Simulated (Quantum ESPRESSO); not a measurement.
# SrFeO3: energy against a fixed spin moment

Wanted: E(M) for SrFeO3 from a parallel start.

Method: PBE with U = 5.62 eV on Fe d (ortho-atomic projectors); plane waves with GBRV 1.5 PBE potentials, no spin-orbit coupling, in Quantum ESPRESSO 7.5.

This is a report of a sequence of runs, with most program output left out.

### 1. The structure

Symmetry: Pm-3m, No. 221, cubic system. Conventional cell: a = 3.829 Å, b = 3.829 Å, c = 3.829 Å, α = 90.00°, β = 90.00°, γ = 90.00°. Sr has 12 O at 2.71 Å nearest. Nearest to Fe lie 6 O at 1.91 Å. Nearest to O lie 2 Fe at 1.91 Å and 4 Sr at 2.71 Å. Farther neighbours and most contacts between anions are not listed.

The cell comes from Materials Project 2023-11-01, a database of computed structures, and need not be the stable phase.

### 2. The free run

The input, pw.in:

```
&CONTROL
  calculation = 'scf'
  prefix = 'pwscf'
  outdir = './tmp'
  pseudo_dir = './pseudo'
  disk_io = 'nowf'
  tprnfor = .true.
  tstress = .true.
/
&SYSTEM
  ibrav = 0
  celldm(1) = 8
  nat = 5
  ntyp = 3
  ecutwfc = 40
  ecutrho = 280
  nbnd = 33
  occupations = 'smearing'
  smearing = 'fd'
  degauss = 0.00999582
  nspin = 2
  starting_magnetization(1) = 0
  starting_magnetization(2) = 0.25
  starting_magnetization(3) = 0
/
&ELECTRONS
  conv_thr = 1d-08
  electron_maxstep = 150
  mixing_beta = 0.3
/
ATOMIC_SPECIES
Sr     87.6200 sr_pbe_v1.uspp.F.UPF
Fe     55.8450 fe_pbe_v1.5.uspp.F.UPF
O      15.9990 o_pbe_v1.2.uspp.F.UPF
CELL_PARAMETERS alat
   0.9044261814408    0.0000000000000    0.0000000000000
   0.0000000000000    0.9044261814408    0.0000000000000
   0.0000000000000    0.0000000000000    0.9044261814408
ATOMIC_POSITIONS crystal
Sr      0.0000000000    0.0000000000    0.0000000000
Fe      0.5000000000    0.5000000000    0.5000000000
O       0.0000000000    0.5000000000    0.5000000000
O       0.5000000000    0.0000000000    0.5000000000
O       0.5000000000    0.5000000000    0.0000000000
K_POINTS automatic
6 6 6 0 0 0
HUBBARD {ortho-atomic}
U Fe-3d 5.6200
```

Launch:

```console
$ OMP_NUM_THREADS=1 mpirun -n 2 pw.x -nk 2 -in pw.in > pw.out
```

The job ended after 48 s (2 MPI ranks of AMD EPYC 7R43, shared host; peak memory 0.32 GiB; 95 s of CPU time).

Spin moment in the atom's sphere by atom:

```csv
atom,spin moment in the atom's sphere (μB)
Sr1,0.01
Fe2,3.63
O3,0.05
O4,0.05
O5,0.05
```

Numbers from this step:

```yaml
smearing_term_ts: 0.07271 eV
pressure: 11.58 GPa
magnetization: 4.146 μB
absolute_magnetization: 4.407 μB
final_state: ferromagnetic
```

### 3. Moment fixed at 0 μB

The two spin channels are filled to separate Fermi energies, so that the total moment meets the target. Half of the up one less the down one is the slope dE/dM.

pw.in, as its differences from that of step 2:

```diff
@@ -16,3 +16,3 @@
   ecutrho = 280
-  nbnd = 33
+  nbnd = 34
   occupations = 'smearing'
@@ -22,4 +22,5 @@
   starting_magnetization(1) = 0
-  starting_magnetization(2) = 0.25
+  starting_magnetization(2) = 0.0125
   starting_magnetization(3) = 0
+  tot_magnetization = 0
 /
```

Wall time 71 s (2 MPI ranks); peak memory 0.32 GiB; 2.3 min of CPU time.

Numbers from this step:

```yaml
magnetization: 0 μB
absolute_magnetization: 0.31 μB
half_the_difference_of_the_two_fermi_energies: -63.7 meV
largest_moment: 0.1384 μB
```

### 4. Moment fixed at 0.56 μB

pw.in, as its differences from that of step 3:

```diff
@@ -22,5 +22,5 @@
   starting_magnetization(1) = 0
-  starting_magnetization(2) = 0.0125
+  starting_magnetization(2) = 0.035
   starting_magnetization(3) = 0
-  tot_magnetization = 0
+  tot_magnetization = 0.56
 /
```

The job ended after 56 s (2 MPI ranks; peak memory 0.31 GiB).

Spin moment in the atom's sphere by atom:

```csv
atom,spin moment in the atom's sphere (μB)
Sr1,0.008
Fe2,0.805
O3,-0.096
O4,-0.096
O5,-0.096
```

Numbers from this step:

```yaml
magnetization: 0.56 μB
absolute_magnetization: 1.219 μB
half_the_difference_of_the_two_fermi_energies: -371.7 meV
```

### 5. Moment fixed at 1.119 μB

pw.in, as its differences from that of step 4:

```diff
@@ -16,3 +16,3 @@
   ecutrho = 280
-  nbnd = 34
+  nbnd = 35
   occupations = 'smearing'
@@ -22,5 +22,5 @@
   starting_magnetization(1) = 0
-  starting_magnetization(2) = 0.035
+  starting_magnetization(2) = 0.0699
   starting_magnetization(3) = 0
-  tot_magnetization = 0.56
+  tot_magnetization = 1.119
 /
```

Wall time 52 s (2 MPI ranks); peak memory 0.32 GiB; 1.7 min of CPU time.

Numbers from this step:

```yaml
magnetization: 1.119 μB
absolute_magnetization: 1.429 μB
half_the_difference_of_the_two_fermi_energies: -430.8 meV
largest_moment: 1.119 μB
```

### 6. All moments

The runs not shown differ in the target, the start and the number of states alone. The point at 4.15 μB is the free run, entered with slope zero.

Energy over the lowest against total spin moment:

```csv
total spin moment (μB a cell),energy over the lowest (meV a cell)
0.00,2827
0.56,2677
1.12,2448
1.68,2195
2.24,1661
2.80,1095
3.36,559
3.92,65.6
4.15,0
4.48,36.0
5.04,270
5.60,696
```

dE/dM against total spin moment:

```csv
total spin moment (μB a cell),dE/dM (meV/μB)
0.00,-63.7
0.56,-372
1.12,-431
1.68,-636
2.24,-1056
2.80,-965
3.36,-950
3.92,-725
4.15,0
4.48,208
5.04,615
5.60,913
```

Table of largest site moment by total spin moment:

```csv
total spin moment (μB a cell),largest site moment (μB)
0.00,0.138
0.56,0.805
1.12,1.12
1.68,1.80
2.24,2.60
2.80,2.95
3.36,3.30
3.92,3.58
4.15,3.63
4.48,3.67
5.04,3.77
5.60,3.88
```

### 7. Results

```json
{
  "moment of the free run": "4.15 μB a cell",
  "energy at zero total moment, compensated": "2827 meV a cell over the lowest",
  "ΔE/ΔM² from the lowest point to 4.48 and to 3.92 μB": "328 and 1265 meV/μB²"
}
```

In words: At zero total moment the cell is still polarised: the largest site moment is 0.14 μB and the absolute magnetization 0.31 μB. The points show one minimum alone. The cell holds one seeded atom, so opposed orders, which may lie lower, cannot form in it. Energies are free energies at an electronic temperature of 1580 K, which lowers moments and differences where the moments are itinerant. The smearing term is large for its width, so states at the Fermi level are partly filled: at this level the cell is a metal or has a gap of a few widths at most.

[Logs and program files are shortened in this print: banners, set-up blocks, solver, clock and traceback lines can be left out without a mark of their own.]

[Logs are printed without paths, hosts, clocks, repeated set-up lines and the standing remarks that a program may print on its own settings, such as how far it seeks lower states.]

[Hosts, paths, dates, database ids (printed as entryN), source tags and the programs' standing remarks are cut or masked in the printed files.]

[Where a cell is said to come from a database of computed structures, the database is the Materials Project.]
